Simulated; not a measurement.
# Sb_Zn in ZnO (P6_3mc), charge −1, part 2 of 2

One charge state (−1) of a substitutional impurity in ZnO (P6_3mc), run in a cell of 72 host atoms with 1 Zn taken out and 1 Sb put in.

Plane-wave PAW DFT, r2SCAN; relaxation and single points of a defect supercell at fixed charge in a uniform background.

So far: Set-up; Geometry, r2SCAN.

### 3. Levels and charges at this geometry

Level of this step: plane-wave PAW DFT, r2SCAN; single point of a charged defect supercell on the structure relaxed with r2SCAN; PAW set soft_1.

Defect states can disperse in a cell of this size, so the energy is taken again at a 2×2×2 shifted mesh, on the relaxed structure. This run also reports how far each state near the gap is spread, and the spin density at the nuclei.

The sampling is now a 2×2×2 shifted mesh.

File qm1_M2.point/input.yaml:

```yaml
crystal:
  checkpoint: "../qm1_M2.relax.run"
  host: checkpoint
total_charge: -1
basis:
  ecutwfc: 500
  xc_grid: 2
hamiltonian:
  xc: r2scan
  pseudopotentials: { kind: paw, paw: { folder: soft_1 } }
kpoints:
  mp_grid: { grid: [2, 2, 2], shift: [0.5, 0.5, 0.5] }
magnetization:
  spin_polarized: true
  initial_magnetization: 2
  spin_locking: { lock_magnetization: hard }
scf:
  occupations: { method: fermi_dirac, width: 0.01 }
  max_iter: 100
output:
  forces: true
  eigenvalues: true
  charged_corrections:
    epsilon: [5.3, 5.3, 5.34]
    static_epsilon: [10.07, 10.07, 10.93]
    defect_position: [0.444444, 0.555556, 0.500209]
  eigenstates: { localisation: true }
  populations: true
  efg: {}
checkpoint:
  read: "../qm1_M2.relax.run"
  write: "../qm1_M2.point.run"
  compress: false
  write_wavefunctions: false
  write_every: 100000
```

Launch:

```sh
> dft run input.yaml --threads 4 --pin off --max-ram 15073MiB --backend cpu --events-out ev --progress --plain --runs-dir out
```

Numbers of over 12 decimals in the logs are rounded to 6 here.

Log:

```text
[...]
crystal.checkpoint: the structure is that of <dir>, a `relax` run, at its step 12: its result, under r2scan at a charge of -1 e; 72 atoms read, 0 with a starting moment; crystal.structure_sha256 for this input is
Sb: output.efg is read without spin–orbit coupling, which moves field gradients at and beside such atoms by some per cent and up to a factor of two; PAW files take it under magnetization.noncollinear and magnetization.spin_orbit
[...]
Crystal: 72 atoms, lattice volume = 850.248 Å³
Basis set: ecut = 500 eV, 21561 PW (Γ), exchange–correlation on 144×144×160 points (8 copies of the dense FFT grid, shifted against one another)
Bands: 399, of which v1, the nominal top of the filled ones, is band 326 counted from 1 (325 counted from 0)
Symmetry: 1 space group operations
[...]
k-points: 4 of 8 (time reversal used)
[...]
Stability of the state it starts from, as read at its close in the collinear treatment: not read, because the mixer in use, unlike msr1, does not test its closes by its own steps (another_mixer); its run was given moments
Starting moments: Σ|m| = 2 μB on 72 of 72 sites; this step starts from the density that it was given
[...]
SCF iter  12: F=-143377.516412 eV  HF=-143377.516412 eV  |F-HF|=8.32e-9  |Δ(HF+E_count)|=   2.09e-8  Δρ=1.04e-6 (↑1.04e-6 ↓1.01e-6)  dr2=2.64e-8  dr2_τ=1.43e-10  dr2_m=3.13e-10  M=2.000 μB ∫|m|=2.062 μB  ethr=9.67e-12  ⟨swp⟩=4.0  Hψ=9016  notcnv=0
SCF 1 converged in 12 iterations: F = -143377.516412 eV  dr2 = 2.64e-8
[...]
this state was not tested for a lower state beside it, because the mixer in use, unlike msr1, does not test its closes by its own steps (another_mixer; see scf.mixing.algorithm and scf.lower_state_search)
SCF converged after 12 iterations
Magnetization: 2.0000 μB (327.0000 up, 325.0000 down)
Absolute magnetization: 2.0810 μB (∫|ρ↑−ρ↓|, with the PAW one-centre terms)
[...]
Per-site moments (μB) at R_I (Å): [(0.00193542, 0.807798), (0.00167554, 0.801440), (0.012010, 0.810382), [... 69 left out ...]
Free energy (F): -143377.516412 eV
[...]
Internal energy: -143377.516412 eV  (E = F + TS)
E sigma→0 (E₀):  -143377.516412 eV
Fermi energy:    9.523457 (↑ 9.948574, ↓ 8.455902) eV
[...]
--- Forces (eV/Å), atoms counted from 1 ---
  atom   1  Zn     0.01216898    -0.00269194    -0.04324231
  atom   2  Zn     0.02343796     0.00018399     0.00065038
  [... 3 atoms left out ...]
  atom   6  Zn    -0.00434470    -0.09090165    -0.01092025
  [... 4 atoms left out ...]
  atom  11  O      0.16713270     0.00899102     0.22692485
  [... 2 atoms left out ...]
  atom  14  Zn    -0.04983191     0.03809604     0.01522225
  [... 15 atoms left out ...]
  atom  30  Zn     0.03651173    -0.03204426     0.01770542
  [... 4 atoms left out ...]
  atom  35  O     -0.04818948     0.03025354     0.04308151
  [... 2 atoms left out ...]
  atom  38  Sb    -0.17701378     0.01544703    -0.25306994
  [... 1 atom left out ...]
  atom  40  O      0.00130474     0.04945512    -0.12317565
  [... 2 atoms left out ...]
  atom  43  O      0.06592889    -0.09081533     0.22748378
  [... 2 atoms left out ...]
  atom  46  Zn    -0.05222437     0.03290580    -0.01157888
  [... 15 atoms left out ...]
  atom  62  Zn     0.04495383    -0.01732058     0.00249720
  [... 10 atoms left out ...]
  max |Σ_I F_I| component: 1.17e-2 eV/Å
--- PAW observables at the nuclei: V_zz in 10²¹ V/m², potentials from the cell's mean, atoms counted from 1 ---
  [... 10 lines on atoms farther from the defect left out ...]
  atom   6  Zn V_zz =    -1.485629   η = 0.9670   by run symmetry: allowed
            electrostatic potential = -3945.815589 V   contact ρ = 169866.562333 e/Å³   contact ρ_s (e/Å³): all electrons +0.944700, valence +0.949067
  [... 8 lines on atoms farther from the defect left out ...]
  atom  11  O  V_zz =    +2.767459   η = 0.7016   by run symmetry: allowed
[...]
atom  14  Zn V_zz =    +2.002291   η = 0.6730   by run symmetry: allowed
[...]
atom  30  Zn V_zz =    -1.559480   η = 0.6928   by run symmetry: allowed
[...]
atom  35  O  V_zz =    -1.758344   η = 0.3099   by run symmetry: allowed
[...]
atom  38  Sb V_zz =   -42.135347   η = 0.0228   by run symmetry: allowed
[...]
atom  40  O  V_zz =    -3.916602   η = 0.3914   by run symmetry: allowed
[...]
atom  43  O  V_zz =    +2.661782   η = 0.7848   by run symmetry: allowed
[...]
atom  46  Zn V_zz =    +2.269147   η = 0.5873   by run symmetry: allowed
[...]
atom  62  Zn V_zz =    -1.579404   η = 0.6369   by run symmetry: allowed
[...]
F Makov-Payne    = n/a  (the rows are of the electrons' constant alone; dft place-levels tells what screens the charge)
[...]
--- Band table (eV; the first three rows and the last of 8) ---
[...]
[... further k-points left out ...]
--- Löwdin populations: 72 sites ---
  site symbol       q [e]    m [muB]
     0     Zn     10.5326     0.0153
     1     Zn     10.5318     0.0150
  [... 3 atoms left out ...]
     5     Zn     10.5431     0.0210
  [... 4 atoms left out ...]
    10      O      7.1371     0.0646
  [... 2 atoms left out ...]
    13     Zn     10.5427     0.0197
  [... 15 atoms left out ...]
    29     Zn     10.5381     0.0160
  [... 4 atoms left out ...]
    34      O      7.2059     0.1268
  [... 2 atoms left out ...]
    37     Sb     14.2386     0.6882
  [... 1 atom left out ...]
    39      O      7.2381     0.0583
  [... 2 atoms left out ...]
    42      O      7.1344     0.0659
  [... 2 atoms left out ...]
    45     Zn     10.5429     0.0203
  [... 15 atoms left out ...]
    61     Zn     10.5385     0.0161
  [... 10 atoms left out ...]
  spilling = 0.009182 (of n_electrons = 652.000000)
```

It took 8.2 min on 4 threads of Arm Neoverse V2, shared host; peak memory 8.3 GiB; 31 min of CPU time.

Under r2SCAN at a 2×2×2 shifted mesh the largest force component on this structure is 0.25 eV/Å, so it isn't at rest in these settings.

From eigenstates.tsv, first k-point; energies on the run's zero. The participation number counts the atoms that a state is spread over, of 72; bands count from 0.

```tsv
spin	band	energy (eV)	occupation	participation	largest share on	share
down	319	6.750	1.00	53.2	O60	0.03
down	320	6.785	1.00	52.3	O39	0.04
down	321	6.796	1.00	48.5	O39	0.05
down	322	6.890	1.00	57.4	O15	0.03
down	323	7.007	1.00	47.3	O39	0.05
down	324	7.523	1.00	9.0	O40	0.25
down	325	9.781	0.00	55.9	Sb38	0.06
down	326	10.228	0.00	14.8	Sb38	0.22
down	327	10.565	0.00	31.5	Sb38	0.13
down	328	11.029	0.00	33.6	Sb38	0.13
down	329	11.116	0.00	57.1	Sb38	0.05
up	321	6.771	1.00	47.5	O15	0.05
up	322	6.864	1.00	57.1	O15	0.03
up	323	6.982	1.00	46.3	O39	0.05
up	324	7.290	1.00	9.9	O40	0.25
up	325	9.353	1.00	6.5	Sb38	0.35
up	326	9.656	1.00	40.0	Sb38	0.10
up	327	10.391	0.00	26.1	Sb38	0.15
up	328	10.818	0.00	57.1	Sb38	0.04
up	329	11.000	0.00	26.6	Sb38	0.15
up	330	11.074	0.00	60.8	Zn45	0.03
up	331	11.601	0.00	31.3	Sb38	0.13
```

Under r2SCAN at the first k-point of a 2×2×2 shifted mesh, the highest filled state is spin up, spread over 40 of 72 atoms, and the lowest empty one, 0.13 eV above it, is spin down, spread over 56 of 72 atoms.

Löwdin populations of the atoms near the centre, and their excess over far atoms of the same element, which can also hold differences between inequivalent host sites (the log counts sites from 0):

```tsv
atom	distance from the centre (Å)	electrons	excess
Sb38	0.35	14.239	-
O11	2.05	7.137	-0.189
O43	2.07	7.134	-0.191
O35	2.12	7.206	-0.120
O40	2.78	7.238	-0.088
Zn62	3.21	10.539	0.005
Zn30	3.21	10.538	0.005
Zn14	3.22	10.543	0.009
```

The largest moments in the atoms' spheres: O35 0.12, Sb38 0.11, O43 0.06, O11 0.06, O40 0.06, O48 0.03 μB.

Isotropic hyperfine couplings from the contact spin densities (Fermi contact term with core polarisation, no dipolar part), the largest:

```tsv
atom	isotope	distance from the centre (Å)	contact spin density (e/Å³)	A (MHz)
O35	17O	2.12	1.79	-80.4
Sb38	121Sb	0.35	-0.760	-60.6
O11	17O	2.05	0.864	-38.8
O43	17O	2.07	0.787	-35.3
O48	17O	3.82	0.758	-34.1
O16	17O	3.82	0.724	-32.5
O72	17O	3.77	0.664	-29.8
O8	17O	3.76	0.639	-28.7
O19	17O	3.79	0.588	-26.4
O51	17O	4.98	0.546	-24.5
```

### 4. Summary of results

| Item | Value |
| --- | --- |
| charge | −1 |
| total moment | 2.00 μB, locked in the input |
| energy over the lowest state of this charge, uncorrected | 0.51 eV |
| energy gained in the first finished relaxation of this state as set up | 2.48 eV, from the randomly displaced start |
| largest displacement from the ideal sites | 0.80 Å |
| neighbours of Sb38 | O 2.12, O 2.14, O 2.40, O 2.48, Zn 3.06, Zn 3.08, Zn 3.10, Zn 3.10 Å |
| move of Sb38 off its site | 0.35 Å |
| highest filled state at the first k-point | spin up, spread over 40 of 72 atoms |
| lowest empty state at the first k-point | 0.13 eV above it, spin down, spread over 56 of 72 atoms |

In words: At charge −1 the cell relaxes by 2.48 eV from its start (a figure that depends in part on that start) in its first finished relaxation; after the last one (r2SCAN) atoms stand up to 0.80 Å from the ideal sites; at the first k-point the highest filled state is spread over 40 of 72 atoms and the lowest empty one lies 0.13 eV above it. Another run of this charge, with another spin or start, lies 0.51 eV lower under r2SCAN at a 2×2×2 shifted mesh, so this is not the ground state. The energy fell by 2.475 eV from the randomly displaced start; against the sites as typed, O40 ends farthest off, by 0.80 Å. Keep in mind: r2SCAN makes the gap too small and tends to spread out bound carriers; spin–orbit coupling, which can matter with heavy atoms, is left out; force components of up to 0.25 eV/Å remain in a run at the final settings.

[Logs are printed without paths, hosts, clocks, repeated set-up lines and the standing remarks that a program may print on its own settings, such as how far it seeks lower states.]

[Hosts, paths, dates, database ids (printed as entryN), source tags and the programs' standing remarks are cut or masked in the printed files.]

[A defect's name tells the site on which it was built; relaxed atoms can leave that site.]

[For some hosts the program warned that the k-mesh of the response run may be too coarse for force constants and the static dielectric constant; such warnings are not shown here.]
